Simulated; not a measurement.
# BAs under uniaxial strain along [110]

How do the gap, the valleys and the masses of BAs change under stress along [110]? The cell was relaxed beforehand at this level; its volume lies 0.3 % over that of the starting entry.

Program: an electronic-structure code. Level of theory: DFT r2SCAN, spin-orbit coupling, plane waves, PAW; PAW set soft_1. Results are calculated unless marked as measured.

Most raw output is cut from this account.

## (1) The structure

It takes space group F-43m (No. 216, cubic). The conventional cell has a = 4.782 Å, b = 4.782 Å, c = 4.782 Å, α = 90.00°, β = 90.00°, γ = 90.00°. Nearest to B lie 4 As at 2.07 Å. As has 4 B at 2.07 Å nearest. Farther neighbours are not listed.

## (2) Tighter thresholds

The runs that follow take small differences, which need a base closer to rest than an ordinary relaxation gives.

input.yaml reads:

```yaml
crystal:
  lattice:
    - [0.0, 2.3912138753, 2.3912138753]
    - [2.3912138753, 0.0, 2.3912138753]
    - [2.3912138753, 2.3912138753, 0.0]
  atoms:
    - { symbol: B, position: [0.0, 0.0, 0.0] }
    - { symbol: As, position: [0.75, 0.75, 0.75] }
kpoints:
  mp_grid: { grid: [8, 8, 8] }
hamiltonian:
  xc: r2scan
  pseudopotentials: { kind: paw_fr, paw: { folder: soft_1 } }
scf:
  occupations: { method: fixed }
output:
  forces: true
  stress: true
  eigenvalues: true
magnetization:
  noncollinear: true
  spin_orbit: true
relax:
  adjacent_minimum: "off"
  f_tol: 0.001
  max_steps: 60
  cell: { stress_tol: 0.01 }
```

Run with:

```sh
> dft run input.yaml --threads 4 --pin off --max-ram 9216MiB --backend cpu --events-out ev --progress --plain --runs-dir out
```

Elapsed: 26 s, on 4 threads of Intel Xeon at 2.50GHz (Skylake/Cascade Lake), shared host; peak memory 0.55 GiB; 52 s of CPU time.

Little changed from the start: no atom moved by 0.005 Å and no cell edge by 0.1 %.

This step gave:

| Quantity | Value |
| --- | --- |
| free energy | -5018.3436 eV |
| pressure | 0.001100 GPa |
| energy per atom | -2509.1718 eV |
| volume per atom | 13.67 Å³/atom |
| VBM k | 0, 0, 0 |
| CBM k | 0, 0.375, 0.375 |
| gap on the ground-state mesh | 1.318 eV |
| direct gap on the ground-state mesh | 3.237 eV |

## (3) Cell, strain +0 %

A self-consistent run at this geometry gives its density, potential and energy.

The unstrained member of the series.

input.yaml: that of step 2 with these lines changed.

```diff
@@ -14,3 +14,3 @@
 scf:
-  occupations: { method: fixed }
+  occupations: { method: gaussian, width: 0.02 }
 output:
@@ -22,6 +22 @@
   spin_orbit: true
-relax:
-  adjacent_minimum: "off"
-  f_tol: 0.001
-  max_steps: 60
-  cell: { stress_tol: 0.01 }
```

The job ended after 16 s (4 threads; peak memory 0.52 GiB; 26 s of CPU time).

The pressure is 0.00 GPa.

The run ends at a pressure of 0.00 GPa.

## (4) Band edges, strain +0 %

The curvature is taken from levels at small steps around each extremum, in 13 directions and at two step lengths.

input.yaml, the sections that differ from step 3:

```yaml
scf:
  occupations: { method: gaussian, width: 0.01 }
  n_extra_bands: 16
output:
  eigenvalues: true
  eigenstates:
    kpoints:
      - [0.0, 0.3965997, 0.3965997]
      - [0.0, 0.399644288, 0.399644288]
      - [0.003044588, 0.3965997, 0.399644288]
      - [0.003044588, 0.399644288, 0.3965997]
      - [0.002152849, 0.398752549, 0.400905398]
      - [-0.002152849, 0.398752549, 0.3965997]
      - [0.002152849, 0.400905398, 0.398752549]
      - [-0.002152849, 0.3965997, 0.398752549]
      [... 98 more points cut here ...]
checkpoint:
  read: start.run
  write: ck
  compress: false
  write_wavefunctions: false
  write_every: 100000
# crystal, kpoints, hamiltonian, magnetization: as in step 3
```

The job ended after 21 s (4 threads; peak memory 0.53 GiB).

Principal masses from central differences at 0.008 and 0.03 1/Å; none where several bands meet, where no mass tensor could be fitted or where the gap at the point is too small for a parabola. Band extrema:

| band | point | k1 | k2 | k3 | valleys in the zone | degeneracy | E - E_VBM (eV) | direct gap there (eV) | m1 (m_e) | m2 (m_e) | m3 (m_e) | DOS mass of one valley (m_e) | conductivity mass (m_e) | non-parabolicity (1/eV) |
| --- | --- | --- | --- | --- | --- | --- | --- | --- | --- | --- | --- | --- | --- | --- |
| conduction | Γ-X | 0 | 0.3966 | 0.3966 | 6 | 2 | 1.306 | 5.354 | 0.209 | 0.209 | 1.07 | 0.359 | 0.285 | - |
| valence | Γ | 0 | 0 | 0 | 1 | 4 | 0 | 3.237 | - | - | - | - | - | - |

The gap is 1.306 eV.

## (5) Cell, strain -0.5 %

The strain along the axis is imposed. The two axes across it are adjusted in a few runs until their stresses vanish, with the ions relaxed where symmetry leaves them free; the last run is shown.

The cell differs from the one that the last finished run ended in (c 3.382 → 3.365 Å; other edges change by under 0.2 %).

input.yaml, the sections that differ from step 4:

```yaml
crystal:
  lattice:
    - [-0.0060805207, 2.3853383266, 2.3939309187]
    - [2.3853383266, -0.0060805207, 2.3939309187]
    - [2.3792578059, 2.3792578059, 0.0]
  atoms:
    - { symbol: B, position: [0.0, 0.0, 0.0] }
    - { symbol: As, position: [0.75, 0.75, 0.75] }
scf:
  occupations: { method: gaussian, width: 0.02 }
output:
  forces: true
  stress: true
  eigenvalues: true
relax:
  adjacent_minimum: "off"
  f_tol: 0.001
  max_steps: 60
# kpoints, hamiltonian, magnetization: as in step 4
# checkpoint: removed
```

Elapsed: 86 s, on 4 threads; peak memory 0.64 GiB; 4 min of CPU time.

No atom moved by 0.005 Å in the relaxation.

With a free strain of +0.01 % and +0.11 %, built into this cell, the stress on the free axes is gone.

## (6) Band edges, strain -0.5 %

input.yaml reads:

```yaml
crystal:
  lattice:
    - [-0.0060805207, 2.3853383266, 2.3939309187]
    - [2.3853383266, -0.0060805207, 2.3939309187]
    - [2.3792578059, 2.3792578059, 0.0]
  atoms:
    - { symbol: B, position: [0.0002083397, 0.0002083397, -0.0002083397] }
    - { symbol: As, position: [0.7497916603, 0.7497916603, 0.7502083397] }
kpoints:
  mp_grid: { grid: [8, 8, 8] }
hamiltonian:
  xc: r2scan
  pseudopotentials: { kind: paw_fr, paw: { folder: soft_1 } }
scf:
  occupations: { method: gaussian, width: 0.01 }
  n_extra_bands: 16
output:
  eigenvalues: true
  eigenstates:
    kpoints:
      - [0.000221276, 0.397416906, 0.397638182]
      - [0.000213534, 0.400454013, 0.400667547]
      - [0.003258383, 0.397409164, 0.400667547]
      - [0.003269323, 0.400464954, 0.397638182]
      - [0.00236336, 0.399558991, 0.401922351]
      - [-0.001931758, 0.39956994, 0.397638182]
      - [0.002371096, 0.40171976, 0.399780267]
      - [-0.001939494, 0.39740917, 0.399780267]
      [... 151 more points cut here ...]
magnetization:
  noncollinear: true
  spin_orbit: true
checkpoint:
  read: start.run
  write: ck
  compress: false
  write_wavefunctions: false
  write_every: 100000
```

The job ended after 39 s (4 threads; peak memory 0.65 GiB).

Principal masses from central differences at 0.008 and 0.03 1/Å; none where several bands meet, where no mass tensor could be fitted or where the gap at the point is too small for a parabola; none for the valence maximum, since another band lies close below it and the curvature changes within a few kT or between the two step lengths. Band extrema:

| band | point | k1 | k2 | k3 | valleys in the zone | degeneracy | E - E_VBM (eV) | direct gap there (eV) | m1 (m_e) | m2 (m_e) | m3 (m_e) | DOS mass of one valley (m_e) | conductivity mass (m_e) | non-parabolicity (1/eV) |
| --- | --- | --- | --- | --- | --- | --- | --- | --- | --- | --- | --- | --- | --- | --- |
| conduction | Γ-X | 2.00e-4 | 0.3974 | 0.3976 | 4 | 2 | 1.267 | 5.362 | 0.208 | 0.209 | 1.06 | 0.359 | 0.285 | - |
| conduction | Γ-X | 0.3982 | 0.3982 | 0 | 2 | 2 | 1.314 | 5.37 | 0.196 | 0.223 | 1.08 | 0.361 | 0.285 | - |
| valence | Γ | 0 | 0 | 0 | 1 | 2 | 0 | 3.215 | - | - | - | - | - | - |

The gap is 1.267 eV, -40 meV against the first member of the series.

## (7) Cell, strain +0.5 %

The cell differs from the one that the last finished run ended in (c 3.365 → 3.399 Å, α 60.1 → 59.9°, β 60.1 → 59.9°; other edges change by under 0.2 %).

input.yaml, the sections that differ from step 6:

```yaml
crystal:
  lattice:
    - [0.0060805207, 2.397089424, 2.3884968319]
    - [2.397089424, 0.0060805207, 2.3884968319]
    - [2.4031699447, 2.4031699447, 0.0]
  atoms:
    - { symbol: B, position: [0.0, 0.0, 0.0] }
    - { symbol: As, position: [0.75, 0.75, 0.75] }
scf:
  occupations: { method: gaussian, width: 0.02 }
output:
  forces: true
  stress: true
  eigenvalues: true
relax:
  adjacent_minimum: "off"
  f_tol: 0.001
  max_steps: 60
# kpoints, hamiltonian, magnetization: as in step 6
# checkpoint: removed
```

It took 80 s on 4 threads; peak memory 0.65 GiB.

No atom moved by 0.005 Å in the relaxation.

With a free strain of -0.01 % and -0.11 %, built into this cell, the stress on the free axes is gone.

## (8) Band edges, strain +0.5 %

input.yaml reads:

```yaml
crystal:
  lattice:
    - [0.0060805207, 2.397089424, 2.3884968319]
    - [2.397089424, 0.0060805207, 2.3884968319]
    - [2.4031699447, 2.4031699447, 0.0]
  atoms:
    - { symbol: B, position: [-0.0002027136, -0.0002027136, 0.0002027136] }
    - { symbol: As, position: [0.7502027136, 0.7502027136, 0.7497972864] }
kpoints:
  mp_grid: { grid: [8, 8, 8] }
hamiltonian:
  xc: r2scan
  pseudopotentials: { kind: paw_fr, paw: { folder: soft_1 } }
scf:
  occupations: { method: gaussian, width: 0.01 }
  n_extra_bands: 16
output:
  eigenvalues: true
  eigenstates:
    kpoints:
      - [-0.000221384, 0.397189358, 0.396967975]
      - [-0.000213642, 0.400241427, 0.400027786]
      - [0.002830686, 0.3971971, 0.400027786]
      - [0.002819745, 0.400230487, 0.396967975]
      - [0.00194223, 0.399352971, 0.401295201]
      - [-0.002374048, 0.399342022, 0.396967975]
      - [0.001934494, 0.4014979, 0.399131588]
      - [-0.002366312, 0.397197094, 0.399131588]
      [... 151 more points cut here ...]
magnetization:
  noncollinear: true
  spin_orbit: true
checkpoint:
  read: start.run
  write: ck
  compress: false
  write_wavefunctions: false
  write_every: 100000
```

Wall time 37 s (4 threads); peak memory 0.65 GiB; 2.3 min of CPU time.

Principal masses from central differences at 0.008 and 0.03 1/Å; none where several bands meet, where no mass tensor could be fitted or where the gap at the point is too small for a parabola; none for the valence maximum, since another band lies close below it and the curvature changes within a few kT or between the two step lengths. Band extrema:

| band | point | k1 | k2 | k3 | valleys in the zone | degeneracy | E - E_VBM (eV) | direct gap there (eV) | m1 (m_e) | m2 (m_e) | m3 (m_e) | DOS mass of one valley (m_e) | conductivity mass (m_e) | non-parabolicity (1/eV) |
| --- | --- | --- | --- | --- | --- | --- | --- | --- | --- | --- | --- | --- | --- | --- |
| conduction | Γ-X | -2.00e-4 | 0.3972 | 0.397 | 4 | 2 | 1.31 | 5.347 | 0.209 | 0.209 | 1.07 | 0.36 | 0.285 | - |
| conduction | Γ-X | 0.3977 | 0.3977 | 0 | 2 | 2 | 1.258 | 5.324 | 0.197 | 0.223 | 1.07 | 0.361 | 0.286 | - |
| valence | Γ | 0 | 0 | 0 | 1 | 2 | 0 | 3.211 | - | - | - | - | - | - |

The gap is 1.258 eV, -48 meV against the first member of the series.

## (9) Cell, strain -1 %

The cell differs from the one that the last finished run ended in (c 3.399 → 3.348 Å, α 59.9 → 60.3°, β 59.9 → 60.3°; other edges change by under 0.2 %).

input.yaml, the sections that differ from step 8:

```yaml
crystal:
  lattice:
    - [-0.0121610414, 2.379462778, 2.3966479622]
    - [2.379462778, -0.0121610414, 2.3966479622]
    - [2.3673017365, 2.3673017365, 0.0]
  atoms:
    - { symbol: B, position: [0.0, 0.0, 0.0] }
    - { symbol: As, position: [0.75, 0.75, 0.75] }
scf:
  occupations: { method: gaussian, width: 0.02 }
output:
  forces: true
  stress: true
  eigenvalues: true
relax:
  adjacent_minimum: "off"
  f_tol: 0.001
  max_steps: 60
# kpoints, hamiltonian, magnetization: as in step 8
# checkpoint: removed
```

Run time: 67 s. Hardware: 4 threads; peak memory 0.65 GiB; 4 min of CPU time.

Hardly anything moved in the relaxation; the energy changed by under 0.2 meV an atom.

With a free strain of +0.02 % and +0.23 %, built into this cell, the stress on the free axes is gone.

## (10) Band edges, strain -1 %

input.yaml reads:

```yaml
crystal:
  lattice:
    - [-0.0121610414, 2.379462778, 2.3966479622]
    - [2.379462778, -0.0121610414, 2.3966479622]
    - [2.3673017365, 2.3673017365, 0.0]
  atoms:
    - { symbol: B, position: [0.0004223111, 0.0004223111, -0.0004223111] }
    - { symbol: As, position: [0.7495776889, 0.7495776889, 0.7504223111] }
kpoints:
  mp_grid: { grid: [8, 8, 8] }
hamiltonian:
  xc: r2scan
  pseudopotentials: { kind: paw_fr, paw: { folder: soft_1 } }
scf:
  occupations: { method: gaussian, width: 0.01 }
  n_extra_bands: 16
output:
  eigenvalues: true
  eigenstates:
    kpoints:
      - [0.000442499, 0.397542331, 0.39798483]
      - [0.000427015, 0.400571957, 0.400998972]
      - [0.003472125, 0.397526847, 0.400998972]
      - [0.003494006, 0.400593838, 0.39798483]
      - [0.002573819, 0.399673652, 0.402247471]
      - [-0.001710719, 0.399695549, 0.39798483]
      - [0.002589291, 0.401842342, 0.40011615]
      - [-0.001726191, 0.397526859, 0.40011615]
      [... 151 more points cut here ...]
magnetization:
  noncollinear: true
  spin_orbit: true
checkpoint:
  read: start.run
  write: ck
  compress: false
  write_wavefunctions: false
  write_every: 100000
```

Run time: 39 s. Hardware: 4 threads; peak memory 0.64 GiB.

Principal masses from central differences at 0.008 and 0.03 1/Å; none where several bands meet, where no mass tensor could be fitted or where the gap at the point is too small for a parabola. Band extrema:

| band | point | k1 | k2 | k3 | valleys in the zone | degeneracy | E - E_VBM (eV) | direct gap there (eV) | m1 (m_e) | m2 (m_e) | m3 (m_e) | DOS mass of one valley (m_e) | conductivity mass (m_e) | non-parabolicity (1/eV) |
| --- | --- | --- | --- | --- | --- | --- | --- | --- | --- | --- | --- | --- | --- | --- |
| conduction | Γ-X | 4.00e-4 | 0.3975 | 0.398 | 4 | 2 | 1.222 | 5.366 | 0.208 | 0.209 | 1.06 | 0.359 | 0.285 | - |
| conduction | Γ-X | 0.4004 | 0.4004 | 0 | 2 | 2 | 1.312 | 5.368 | 0.184 | 0.241 | 1.12 | 0.368 | 0.287 | - |
| valence | Γ | 0 | 0 | 0 | 1 | 2 | 0 | 3.173 | 0.136 | 0.219 | 0.531 | 0.251 | 0.217 | - |

The gap is 1.222 eV, -84 meV against the first member of the series.

## (11) Cell, strain +1 %

The cell differs from the one that the last finished run ended in (a 3.377 → 3.386 Å, b 3.377 → 3.386 Å, c 3.348 → 3.416 Å, α 60.3 → 59.7°, β 60.3 → 59.7°).

input.yaml, the sections that differ from step 10:

```yaml
crystal:
  lattice:
    - [0.0121610414, 2.4029649726, 2.3857797884]
    - [2.4029649726, 0.0121610414, 2.3857797884]
    - [2.4151260141, 2.4151260141, 0.0]
  atoms:
    - { symbol: B, position: [0.0, 0.0, 0.0] }
    - { symbol: As, position: [0.75, 0.75, 0.75] }
scf:
  occupations: { method: gaussian, width: 0.02 }
output:
  forces: true
  stress: true
  eigenvalues: true
relax:
  adjacent_minimum: "off"
  f_tol: 0.001
  max_steps: 60
# kpoints, hamiltonian, magnetization: as in step 10
# checkpoint: removed
```

The job ended after 88 s (4 threads; peak memory 0.65 GiB; 4.3 min of CPU time).

With a free strain of -0.02 % and -0.23 %, built into this cell, the stress on the free axes is gone.

## (12) Band edges, strain +1 %

input.yaml reads:

```yaml
crystal:
  lattice:
    - [0.0121610414, 2.4029649726, 2.3857797884]
    - [2.4029649726, 0.0121610414, 2.3857797884]
    - [2.4151260141, 2.4151260141, 1.0e-10]
  atoms:
    - { symbol: B, position: [-0.0003998143, -0.0003998143, 0.0003998143] }
    - { symbol: As, position: [0.7503998143, 0.7503998143, 0.7496001857] }
kpoints:
  mp_grid: { grid: [8, 8, 8] }
hamiltonian:
  xc: r2scan
  pseudopotentials: { kind: paw_fr, paw: { folder: soft_1 } }
scf:
  occupations: { method: gaussian, width: 0.01 }
  n_extra_bands: 16
output:
  eigenvalues: true
  eigenstates:
    kpoints:
      - [-0.000443056, 0.397085712, 0.396642656]
      - [-0.000427572, 0.400145262, 0.39971769]
      - [0.002616494, 0.397101196, 0.39971769]
      - [0.002594613, 0.400123381, 0.396642656]
      - [0.001731322, 0.399260089, 0.400991411]
      - [-0.002595535, 0.399238191, 0.396642656]
      - [0.00171585, 0.401397097, 0.398817033]
      - [-0.002580063, 0.397101184, 0.398817033]
      [... 151 more points cut here ...]
magnetization:
  noncollinear: true
  spin_orbit: true
checkpoint:
  read: start.run
  write: ck
  compress: false
  write_wavefunctions: false
  write_every: 100000
```

It took 42 s on 4 threads; peak memory 0.64 GiB; 2.4 min of CPU time.

Principal masses from central differences at 0.008 and 0.03 1/Å; none where several bands meet, where no mass tensor could be fitted or where the gap at the point is too small for a parabola. Band extrema:

| band | point | k1 | k2 | k3 | valleys in the zone | degeneracy | E - E_VBM (eV) | direct gap there (eV) | m1 (m_e) | m2 (m_e) | m3 (m_e) | DOS mass of one valley (m_e) | conductivity mass (m_e) | non-parabolicity (1/eV) |
| --- | --- | --- | --- | --- | --- | --- | --- | --- | --- | --- | --- | --- | --- | --- |
| conduction | Γ-X | -4.00e-4 | 0.3971 | 0.3966 | 4 | 2 | 1.313 | 5.337 | 0.208 | 0.209 | 1.07 | 0.36 | 0.286 | - |
| conduction | Γ-X | 0.3992 | 0.3992 | 0 | 2 | 2 | 1.207 | 5.278 | 0.188 | 0.239 | 1.1 | 0.366 | 0.288 | - |
| valence | Γ | 0 | 0 | 0 | 1 | 2 | 0 | 3.174 | 0.178 | 0.214 | 0.277 | 0.219 | 0.216 | - |

The gap is 1.207 eV, -100 meV against the first member of the series.

## (13) Cell, strain -1.5 %

The cell differs from the one that the last finished run ended in (a 3.386 → 3.375 Å, b 3.386 → 3.375 Å, c 3.416 → 3.331 Å, α 59.7 → 60.4°, β 59.7 → 60.4°, γ 59.9 → 60.1°).

input.yaml, the sections that differ from step 12:

```yaml
crystal:
  lattice:
    - [-0.0182415621, 2.3735872293, 2.3993650056]
    - [2.3735872293, -0.0182415621, 2.3993650056]
    - [2.3553456672, 2.3553456672, 0.0]
  atoms:
    - { symbol: B, position: [0.0, 0.0, 0.0] }
    - { symbol: As, position: [0.75, 0.75, 0.75] }
scf:
  occupations: { method: gaussian, width: 0.02 }
output:
  forces: true
  stress: true
  eigenvalues: true
relax:
  adjacent_minimum: "off"
  f_tol: 0.001
  max_steps: 60
# kpoints, hamiltonian, magnetization: as in step 12
# checkpoint: removed
```

It took 76 s on 4 threads; peak memory 0.64 GiB; 4 min of CPU time.

With a free strain of +0.03 % and +0.34 %, built into this cell, the stress on the free axes is gone.

(Part 1 of 2 ends here.)

[Launcher and loader lines and one remark on files are left out of these logs.]

[Logs are printed without paths, hosts, clocks, repeated set-up lines and the standing remarks that a program may print on its own settings, such as how far it seeks lower states.]

[Hosts, paths, dates, database ids (printed as entryN), source tags and the programs' standing remarks are cut or masked in the printed files.]
